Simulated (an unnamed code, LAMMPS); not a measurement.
**An extra electron or hole in a frame of amorphous polystyrene (as short chains C42H46) from 500 K (176 atoms)**

Aim: add and remove one electron in a frame of amorphous polystyrene (as short chains C42H46) from 500 K (176 atoms), with atoms held and relaxed, and read trapping energy and localisation.

Program: the unnamed code. Level of theory: Kohn-Sham DFT, RPBE+D3(BJ), PAW (set soft_2), plane waves. Results are calculated unless marked as measured.

### Step 1. Starting point

The cell holds 176 atoms: 84 C and 92 H. Cell: a = 12.719 Å, b = 12.719 Å, c = 12.719 Å, α = 90.0°, β = 90.0°, γ = 90.0°. 2 polystyrene chains of 5 units with methyl end groups placed at random, at 0.889 g/cm³; overlaps pushed apart, then 20 ps at 800 K with MMFF94 bonds, angles, torsions, charges and radii (Halgren, J. Comput. Chem. 17, 490 (1996)) in harmonic and 12-6 forms. Snapshot after 30 ps at 500 K and fixed volume.

Limits known from the start: The network of contacts between molecules at the start is that of the classical potential that made the cell, and needn't be the one that DFT or experiment would give. The Brillouin zone is sampled at Γ only, in a cell whose shortest periodic width is 13 Å.

### Step 2. Single point at the start

The forces at the start show how far the geometry lies from a minimum of this functional.

The input, input.yaml:

```yaml
crystal:
  lattice:
    - [12.71935, 0.0, 0.0]
    - [0.0, 12.71935, 0.0]
    - [0.0, 0.0, 12.71935]
  atoms:
    - { symbol: C, position: [0.2858, 0.99986, 0.81256] }
    - { symbol: C, position: [0.2885, 0.90425, 0.88124] }
    - { symbol: C, position: [0.33142, 0.93557, 0.9909] }
    - { symbol: C, position: [0.28334, 0.03608, 0.03373] }
    - { symbol: C, position: [0.34942, 0.12096, 0.05728] }
    - { symbol: C, position: [0.31284, 0.21822, 0.07222] }
    - { symbol: C, position: [0.2056, 0.22871, 0.08699] }
    - { symbol: C, position: [0.13646, 0.14444, 0.09054] }
    - { symbol: C, position: [0.17581, 0.04889, 0.05149] }
    - { symbol: C, position: [0.31411, 0.84268, 0.06984] }
    - { symbol: C, position: [0.39766, 0.75173, 0.0462] }
    - { symbol: C, position: [0.51282, 0.75997, 0.07789] }
    - { symbol: C, position: [0.58551, 0.6885, 0.03354] }
    - { symbol: C, position: [0.69192, 0.69529, 0.06067] }
    - { symbol: C, position: [0.72476, 0.78398, 0.11287] }
    - { symbol: C, position: [0.65804, 0.8527, 0.15858] }
    - { symbol: C, position: [0.55226, 0.84517, 0.1377] }
    - { symbol: C, position: [0.35873, 0.65128, 0.09493] }
    - { symbol: C, position: [0.34187, 0.67151, 0.21179] }
    - { symbol: C, position: [0.398, 0.58137, 0.28314] }
    - { symbol: C, position: [0.36755, 0.47676, 0.28108] }
    - { symbol: C, position: [0.41976, 0.40228, 0.3394] }
    - { symbol: C, position: [0.49093, 0.43654, 0.41187] }
    - { symbol: C, position: [0.51629, 0.53952, 0.41612] }
    - { symbol: C, position: [0.47462, 0.61379, 0.35302] }
    - { symbol: C, position: [0.22256, 0.68031, 0.24026] }
    - { symbol: C, position: [0.20274, 0.76973, 0.3265] }
    - { symbol: C, position: [0.08651, 0.78102, 0.33866] }
    - { symbol: C, position: [0.04182, 0.87267, 0.30507] }
    - { symbol: C, position: [0.93946, 0.88562, 0.31851] }
    - { symbol: C, position: [0.87577, 0.82276, 0.37346] }
    - { symbol: C, position: [0.91657, 0.72959, 0.41878] }
    [... 138 atom lines left out ...]
    - { symbol: H, position: [0.79663, 0.12257, 0.84122] }
    - { symbol: H, position: [0.93125, 0.20573, 0.9059] }
    - { symbol: H, position: [0.91988, 0.30465, 0.08557] }
    - { symbol: H, position: [0.5995, 0.29552, 0.22985] }
    - { symbol: H, position: [0.65152, 0.37592, 0.1356] }
    - { symbol: H, position: [0.67801, 0.39693, 0.26793] }
kpoints:
  mp_grid: { grid: [1, 1, 1] }
hamiltonian:
  xc: rpbe
  dispersion: d3bj
scf:
  occupations: { method: fixed }
output:
  forces: true
```

Command:

```sh
> dft run input.yaml --threads 4 --pin off --max-ram 8192MiB --backend cpu --events-out ev --progress --plain --runs-dir out
```

Numbers of over 12 decimals in the logs are rounded to 6 here.

Output:

```text
Engine: dft, aarch64-unknown-linux-gnu
Pseudopotentials: kind: paw
Pseudopotential: C, paw, valence charge 4, recommended cutoff 420 eV (normal), C.paw
Pseudopotential: H, paw, valence charge 1, recommended cutoff 420 eV (normal), H.paw
[... 5 lines on functional and potentials left out ...]
Crystal: 176 atoms, lattice volume = 2057.760 Å³
Basis set: ecut = 420 eV, 40243 PW (Γ), exchange–correlation on 180×180×180 points (8 copies of the dense FFT grid, shifted against one another)
Bands: 390, of which v1, the nominal top of the filled ones, is band 214 counted from 1 (213 counted from 0)
Symmetry: 1 space group operations
Space group: P1 (ITA 1), of the structure as read, at distance tolerance 1.3e-4 Å
k-points: 1
[... 6 lines on functional and potentials left out ...]
Initial density: superposition of atomic densities (neutral atoms: chi_scale 0, normalization atom), corrected by the library's trained network
Initial wavefunctions: pseudopotential atomic-orbital guess
Functional: x = rpbe, c = pbe(β = 0.066725)
SCF iter   1: F=—  HF=-22693.171746 eV  |F-HF|=—  |Δ(HF+E_count)|=         —  Δρ=5.11e-3  dr2=5.07e-1  ethr=1.77e-3  ⟨swp⟩=5.0  Hψ=1233  notcnv=0  defer=170
preconditioner: auto → Resta (q_TF=auto, 2.100 Å⁻¹)  ε∞=2.2  [insulator: Δε(μ)=3.954 eV  Ē_g=15.226 eV  n_scr=340 (ndim 8)  ℏωp=16.9 eV  f_vac=0.300  ε∞_Penn≈2.2]
SCF iter   2: F=—  HF=-22693.125079 eV  |F-HF|=—  |Δ(HF+E_count)|=   4.67e-2  Δρ=2.57e-3  dr2=1.23e-1  ethr=1.18e-4  ⟨swp⟩=3.0  Hψ=572  notcnv=0  defer=173
SCF iter   3: F=—  HF=-22693.118993 eV  |F-HF|=—  |Δ(HF+E_count)|=   6.09e-3  Δρ=9.22e-4  dr2=2.49e-2  ethr=2.87e-5  ⟨swp⟩=3.0  Hψ=374  notcnv=0  defer=62
automatic band count: iteration 3 solves 278 bands in place of 390: the levels show a gap, and the empty bands left out lie too high to hold charge; the band table lists the bands solved (type scf.n_extra_bands for more)
SCF iter   4: F=—  HF=-22693.107384 eV  |F-HF|=—  |Δ(HF+E_count)|=   1.16e-2  Δρ=2.81e-4  dr2=2.01e-3  ethr=5.81e-6  ⟨swp⟩=3.0  Hψ=430  notcnv=0  defer=62
SCF iter   5: F=—  HF=-22693.104911 eV  |F-HF|=—  |Δ(HF+E_count)|=   2.47e-3  Δρ=1.12e-4  dr2=3.15e-4  ethr=4.70e-7  ⟨swp⟩=2.0  Hψ=432  notcnv=0  defer=62
SCF iter   6: F=—  HF=-22693.104075 eV  |F-HF|=—  |Δ(HF+E_count)|=   8.36e-4  Δρ=3.81e-5  dr2=4.84e-5  ethr=7.36e-8  ⟨swp⟩=2.0  Hψ=432  notcnv=0  defer=62
SCF iter   7: F=—  HF=-22693.104007 eV  |F-HF|=—  |Δ(HF+E_count)|=   6.75e-5  Δρ=1.32e-5  dr2=5.19e-6  ethr=1.13e-8  ⟨swp⟩=2.0  Hψ=485  notcnv=0  defer=62
SCF iter   8: F=—  HF=-22693.104001 eV  |F-HF|=—  |Δ(HF+E_count)|=   6.44e-6  Δρ=4.39e-6  dr2=6.17e-7  ethr=1.21e-9  ⟨swp⟩=2.0  Hψ=411  notcnv=0  defer=62
SCF iter   9: F=-22693.104000 eV  HF=-22693.104000 eV  |F-HF|=1.63e-7  |Δ(HF+E_count)|=   7.14e-7  Δρ=1.66e-6  dr2=9.72e-8  ethr=2.34e-11  ⟨swp⟩=5.0  Hψ=927  notcnv=0
SCF 1 converged in 9 iterations: F = -22693.104000 eV  dr2 = 9.72e-8
  greatest PAW one-centre occupation: 0.703 electrons in one spin orbital (limit 2), on the C atom at site 29 (counted from 0), in its partial waves of l = 0
SCF converged after 9 iterations
Free energy (F): -22693.104000 eV
Harris-Foulkes:  -22693.104000 eV  (|F-HF|=1.63e-7)
Internal energy: -22693.104000 eV  (E = F + TS)
E sigma→0 (E₀):  -22693.104000 eV
Fermi energy:    -0.936743 eV
--- Per-component energies (eV) ---
  E_band       = -3153.018381
  E_kinetic    = 8949.473199
  E_local      = -32218.164271  (includes V_loc(G=0)·N_el)
  E_nonlocal   = 2409.872082
  E_hartree    = 12199.340962
  E_xc         = -4900.344152
  E_vxc        = -6088.424781  (∫ρ·V_xc dr)
  E_paw        = -8495.219592  (= ΣΔE_a)
  E_vpaw       = -604.328282  (= ΣTr[D̂ρ^β])
  E_aug_tail   = -0.129323  (compensation charges beyond the density's cutoff)
  E_ewald      = -604.800238
  E_disp       = -31.888257  (pairwise vdW)
  E_core_change = -1.244411  (= ΣΔE_core)
  E_smearing   = -0.000000  (= −TS)
  E_closure    = -0.000000  (closes the sum)
  Σ components = -22693.104000   (vs F -22693.104000, Δ=0.00e0)
--- Forces (eV/Å), atoms counted from 1 ---
  atom   1  C      0.50571012     1.12985980     1.06674101
  atom   2  C      1.48764677     0.74005728     1.02415050
  atom   3  C      0.49500430    -0.66099794     1.23041290
  atom   4  C      0.33384082    -0.19388290     0.08650899
  atom   5  C      2.78022594    -2.52742121    -1.88410261
  atom   6  C     -1.18394312     0.84745846     0.71080523
  atom   7  C     -0.66700314     1.25921690     0.81827956
  atom   8  C     -0.42742100    -0.31979350    -0.58846583
  atom   9  C     -0.76542197    -1.56518192     0.36190405
  atom  10  C      1.31833470     0.05194837    -1.53125982
  atom  11  C     -0.22576608     1.06474283     0.90359115
  atom  12  C      0.19327803     1.69917634    -0.38575771
  atom  13  C      0.35672153     0.83365024     1.23172807
  atom  14  C     -1.81542183     0.84014067    -0.68130404
[...]
atom 175  H      0.95070124    -0.73301524     0.69498835
  atom 176  H     -0.27853856     2.30677002     1.97038964
  max |Σ_I F_I| component: 1.26e-4 eV/Å
```

Wall time 13 s (4 threads of Arm Neoverse V2, shared host); peak memory 2.2 GiB.

In the SCF lines HF is the Harris–Foulkes energy and dr2 the Hartree energy of the density residual, in eV; the loop may stop once dr2 is under the threshold and the program's other checks hold. Hψ counts applications of the Hamiltonian.

The r.m.s. force at the start is 1.2 eV/Å.

### Step 3. Relaxation

With the cell held, the atoms are moved downhill towards a nearby minimum.

The input, input.yaml:

```yaml
crystal:
  lattice:
    - [12.71935, 0.0, 0.0]
    - [0.0, 12.71935, 0.0]
    - [0.0, 0.0, 12.71935]
  atoms:
    [... the 176 atom lines of step 2 ...]
kpoints:
  mp_grid: { grid: [1, 1, 1] }
hamiltonian:
  xc: rpbe
  dispersion: d3bj
scf:
  occupations: { method: fixed }
output:
  forces: true
relax:
  f_tol: 0.05
  max_steps: 120
```

Output:

```text
[...]
Crystal: 176 atoms, lattice volume = 2057.760 Å³
Basis set: ecut = 420 eV, 40243 PW (Γ), exchange–correlation on 180×180×180 points (8 copies of the dense FFT grid, shifted against one another)
Bands: 390, of which v1, the nominal top of the filled ones, is band 214 counted from 1 (213 counted from 0)
Symmetry: 1 space group operations
[...]
k-points: 1
[...]
SCF iter   1: F=—  HF=-22693.171746 eV  |F-HF|=—  |Δ(HF+E_count)|=         —  Δρ=5.11e-3  dr2=5.07e-1  ethr=1.77e-3  ⟨swp⟩=5.0  Hψ=1233  notcnv=0  defer=170
[...]
SCF iter   7: F=-22693.103997 eV  HF=-22693.104007 eV  |F-HF|=1.05e-5  |Δ(HF+E_count)|=   7.86e-5  Δρ=1.33e-5  dr2=5.31e-6  ethr=1.15e-8  ⟨swp⟩=4.0  Hψ=870  notcnv=0
SCF 1 converged in 7 iterations: F = -22693.103997 eV  dr2 = 5.31e-6
[...]
relax step   1: F+E_penalty+E_count = -22693.10399685 eV  Δ(F+E_penalty+E_count) = +0.000e0 eV  max|allowed force component| = 3.992e0 eV/Å  Δτ_max = 0.0000 Å  (7 SCF iters, dr2 threshold 6.25e-5 eV, accepted)
[... from here on, the SCF cycles and remarks between the steps are left out ...]
relax step   2: F+E_penalty+E_count = -22701.97957613 eV  Δ(F+E_penalty+E_count) = -8.876e0 eV  max|allowed force component| = 2.027e0 eV/Å  Δτ_max = 0.1924 Å  (7 SCF iters, dr2 threshold 1.00e-4 eV, accepted)
relax step   3: F+E_penalty+E_count = -22703.68764826 eV  Δ(F+E_penalty+E_count) = -1.708e0 eV  max|allowed force component| = 7.682e-1 eV/Å  Δτ_max = 0.1930 Å  (6 SCF iters, dr2 threshold 1.00e-4 eV, accepted)
relax step   4: F+E_penalty+E_count = -22704.06662531 eV  Δ(F+E_penalty+E_count) = -3.790e-1 eV  max|allowed force component| = 2.643e-1 eV/Å  Δτ_max = 0.2000 Å  (6 SCF iters, dr2 threshold 8.48e-5 eV, accepted)
relax step   5: F+E_penalty+E_count = -22704.21796686 eV  Δ(F+E_penalty+E_count) = -1.513e-1 eV  max|allowed force component| = 8.172e-2 eV/Å  Δτ_max = 0.2000 Å  (7 SCF iters, dr2 threshold 8.27e-6 eV, accepted)
relax step   6: F+E_penalty+E_count = -22704.28977384 eV  Δ(F+E_penalty+E_count) = -7.181e-2 eV  max|allowed force component| = 1.504e-1 eV/Å  Δτ_max = 0.1966 Å  (9 SCF iters, accepted)
relax step   7: F+E_penalty+E_count = -22704.32807177 eV  Δ(F+E_penalty+E_count) = -3.830e-2 eV  max|allowed force component| = 1.447e-1 eV/Å  Δτ_max = 0.1941 Å  (9 SCF iters, accepted)
relax step   8: F+E_penalty+E_count = -22704.35728497 eV  Δ(F+E_penalty+E_count) = -2.921e-2 eV  max|allowed force component| = 1.168e-1 eV/Å  Δτ_max = 0.1951 Å  (6 SCF iters, dr2 threshold 1.94e-5 eV, accepted)
relax step   9: F+E_penalty+E_count = -22704.37682312 eV  Δ(F+E_penalty+E_count) = -1.954e-2 eV  max|allowed force component| = 1.270e-1 eV/Å  Δτ_max = 0.1959 Å  (7 SCF iters, dr2 threshold 8.88e-6 eV, accepted)
relax step  10: F+E_penalty+E_count = -22704.38948686 eV  Δ(F+E_penalty+E_count) = -1.266e-2 eV  max|allowed force component| = 1.216e-1 eV/Å  Δτ_max = 0.1311 Å  (7 SCF iters, dr2 threshold 1.05e-5 eV, accepted)
relax step  11: F+E_penalty+E_count = -22704.40302297 eV  Δ(F+E_penalty+E_count) = -1.354e-2 eV  max|allowed force component| = 1.198e-1 eV/Å  Δτ_max = 0.1211 Å  (7 SCF iters, dr2 threshold 1.36e-5 eV, accepted)
relax step  12: F+E_penalty+E_count = -22704.41573091 eV  Δ(F+E_penalty+E_count) = -1.271e-2 eV  max|allowed force component| = 1.218e-1 eV/Å  Δτ_max = 0.1346 Å  (7 SCF iters, dr2 threshold 1.32e-5 eV, accepted)
relax step  13: F+E_penalty+E_count = -22704.42418549 eV  Δ(F+E_penalty+E_count) = -8.455e-3 eV  max|allowed force component| = 1.169e-1 eV/Å  Δτ_max = 0.0908 Å  (6 SCF iters, dr2 threshold 1.44e-5 eV, accepted)
relax step  14: F+E_penalty+E_count = -22704.43421079 eV  Δ(F+E_penalty+E_count) = -1.003e-2 eV  max|allowed force component| = 1.107e-1 eV/Å  Δτ_max = 0.1358 Å  (7 SCF iters, dr2 threshold 1.26e-5 eV, accepted)
relax step  15: F+E_penalty+E_count = -22704.44080235 eV  Δ(F+E_penalty+E_count) = -6.592e-3 eV  max|allowed force component| = 8.484e-2 eV/Å  Δτ_max = 0.1152 Å  (6 SCF iters, dr2 threshold 1.10e-5 eV, accepted)
relax step  16: F+E_penalty+E_count = -22704.44686630 eV  Δ(F+E_penalty+E_count) = -6.064e-3 eV  max|allowed force component| = 6.311e-2 eV/Å  Δτ_max = 0.1397 Å  (7 SCF iters, dr2 threshold 4.23e-6 eV, accepted)
relax step  17: F+E_penalty+E_count = -22704.45109452 eV  Δ(F+E_penalty+E_count) = -4.228e-3 eV  max|allowed force component| = 6.750e-2 eV/Å  Δτ_max = 0.0927 Å  (8 SCF iters, accepted)
relax step  18: F+E_penalty+E_count = -22704.45557200 eV  Δ(F+E_penalty+E_count) = -4.477e-3 eV  max|allowed force component| = 4.903e-2 eV/Å  Δτ_max = 0.0838 Å  (7 SCF iters, dr2 threshold 2.52e-6 eV, accepted)
relax step  19: F+E_penalty+E_count = -22704.45557221 eV  Δ(F+E_penalty+E_count) = -2.099e-7 eV  max|allowed force component| = 4.902e-2 eV/Å  Δτ_max = 0.0000 Å  (3 SCF iters, accepted)
relax step  20: F+E_penalty+E_count = -22704.45970050 eV  Δ(F+E_penalty+E_count) = -4.128e-3 eV  max|allowed force component| = 2.827e-2 eV/Å  Δτ_max = 0.1002 Å  (9 SCF iters, accepted)
relax step  21: F+E_penalty+E_count = -22704.46298503 eV  Δ(F+E_penalty+E_count) = -3.285e-3 eV  max|allowed force component| = 6.150e-2 eV/Å  Δτ_max = 0.1204 Å  (9 SCF iters, accepted)
relax step  22: F+E_penalty+E_count = -22704.46559536 eV  Δ(F+E_penalty+E_count) = -2.610e-3 eV  max|allowed force component| = 9.422e-2 eV/Å  Δτ_max = 0.0962 Å  (8 SCF iters, accepted)
relax step  23: F+E_penalty+E_count = -22704.46970327 eV  Δ(F+E_penalty+E_count) = -4.108e-3 eV  max|allowed force component| = 1.402e-1 eV/Å  Δτ_max = 0.1344 Å  (6 SCF iters, dr2 threshold 8.88e-6 eV, accepted)
relax step  24: F+E_penalty+E_count = -22704.47377876 eV  Δ(F+E_penalty+E_count) = -4.075e-3 eV  max|allowed force component| = 2.156e-1 eV/Å  Δτ_max = 0.1950 Å  (6 SCF iters, dr2 threshold 1.97e-5 eV, accepted)
relax step  25: F+E_penalty+E_count = -22704.47834000 eV  Δ(F+E_penalty+E_count) = -4.561e-3 eV  max|allowed force component| = 2.063e-1 eV/Å  Δτ_max = 0.0762 Å  (5 SCF iters, dr2 threshold 4.65e-5 eV, accepted)
relax step  26: F+E_penalty+E_count = -22704.49026529 eV  Δ(F+E_penalty+E_count) = -1.193e-2 eV  max|allowed force component| = 1.858e-1 eV/Å  Δτ_max = 0.1929 Å  (6 SCF iters, dr2 threshold 3.89e-5 eV, accepted)
relax step  27: F+E_penalty+E_count = -22704.49927533 eV  Δ(F+E_penalty+E_count) = -9.010e-3 eV  max|allowed force component| = 1.452e-1 eV/Å  Δτ_max = 0.1952 Å  (6 SCF iters, dr2 threshold 2.80e-5 eV, accepted)
relax step  28: F+E_penalty+E_count = -22704.50566811 eV  Δ(F+E_penalty+E_count) = -6.393e-3 eV  max|allowed force component| = 1.587e-1 eV/Å  Δτ_max = 0.1936 Å  (7 SCF iters, dr2 threshold 1.29e-5 eV, accepted)
relax step  29: F+E_penalty+E_count = -22704.51308990 eV  Δ(F+E_penalty+E_count) = -7.422e-3 eV  max|allowed force component| = 1.326e-1 eV/Å  Δτ_max = 0.0810 Å  (6 SCF iters, dr2 threshold 1.54e-5 eV, accepted)
relax step  30: F+E_penalty+E_count = -22704.52304500 eV  Δ(F+E_penalty+E_count) = -9.955e-3 eV  max|allowed force component| = 1.221e-1 eV/Å  Δτ_max = 0.1068 Å  (6 SCF iters, dr2 threshold 1.23e-5 eV, accepted)
relax step  31: F+E_penalty+E_count = -22704.53226364 eV  Δ(F+E_penalty+E_count) = -9.219e-3 eV  max|allowed force component| = 8.311e-2 eV/Å  Δτ_max = 0.1712 Å  (7 SCF iters, dr2 threshold 1.04e-5 eV, accepted)
relax step  32: F+E_penalty+E_count = -22704.53757007 eV  Δ(F+E_penalty+E_count) = -5.306e-3 eV  max|allowed force component| = 7.762e-2 eV/Å  Δτ_max = 0.1063 Å  (7 SCF iters, dr2 threshold 3.20e-6 eV, accepted)
relax step  33: F+E_penalty+E_count = -22704.54385142 eV  Δ(F+E_penalty+E_count) = -6.281e-3 eV  max|allowed force component| = 7.126e-2 eV/Å  Δτ_max = 0.0766 Å  (7 SCF iters, dr2 threshold 2.79e-6 eV, accepted)
relax step  34: F+E_penalty+E_count = -22704.55160682 eV  Δ(F+E_penalty+E_count) = -7.755e-3 eV  max|allowed force component| = 6.848e-2 eV/Å  Δτ_max = 0.1478 Å  (7 SCF iters, dr2 threshold 4.28e-6 eV, accepted)
relax step  35: F+E_penalty+E_count = -22704.55459955 eV  Δ(F+E_penalty+E_count) = -2.993e-3 eV  max|allowed force component| = 3.661e-2 eV/Å  Δτ_max = 0.0821 Å  (7 SCF iters, dr2 threshold 3.95e-6 eV, accepted)
relax step  36: F+E_penalty+E_count = -22704.55460082 eV  Δ(F+E_penalty+E_count) = -1.265e-6 eV  max|allowed force component| = 3.657e-2 eV/Å  Δτ_max = 0.0000 Å  (4 SCF iters, accepted)
SCF converged after 4 iterations
Free energy (F): -22704.554601 eV
[...]
Internal energy: -22704.554601 eV  (E = F + TS)
E sigma→0 (E₀):  -22704.554601 eV
Fermi energy:    -1.120656 eV
[...]
Σ components = -22704.554601   (vs F -22704.554601, Δ=0.00e0)
--- Forces (eV/Å), atoms counted from 1 ---
  atom   1  C      0.00441524     0.00557414     0.00839586
  atom   2  C      0.00020985    -0.00402897    -0.00584623
  atom   3  C      0.00389754     0.00113365    -0.00225935
  atom   4  C     -0.00647676     0.00859084     0.00438184
[...]
atom 176  H     -0.00389937    -0.00117527    -0.00369173
  max |Σ_I F_I| component: 5.13e-5 eV/Å
--- Relaxed structure (36 steps of the walk, 36 accepted, 0 SCFs on fresh bases) ---
  F+E_penalty+E_count = -22704.55460082 eV   max|allowed force component| = 3.657e-2 eV/Å
  atoms:
    - { symbol: C, position: [0.363567, 0.976687, 0.801316] }
    - { symbol: C, position: [0.315070, 0.886790, 0.864682] }
    - { symbol: C, position: [0.331983, 0.898852, 0.983863] }
    - { symbol: C, position: [0.281162, -0.00186185, 0.025684] }
[...]
- { symbol: H, position: [0.771285, 0.483656, 0.330066] }
```

The job ended after 5.8 min (4 threads; peak memory 2.2 GiB; 22 min of CPU time).

The relaxation converged after 36 steps, 11.5 eV below its start, with a largest force component of 0.037 eV/Å.

(Part 1 of 4 ends here.)

[Logs are printed without paths, hosts, clocks, repeated set-up lines and the standing remarks that a program may print on its own settings, such as how far it seeks lower states.]

[Hosts, paths, dates, database ids (printed as entryN), source tags and the programs' standing remarks are cut or masked in the printed files.]

[The MMFF94 radii named for the starting cell were scaled by 0.96; in molecules described by MMFF94, hydrogen bound to N, O or S took a small fixed 12-6 site in their place.]
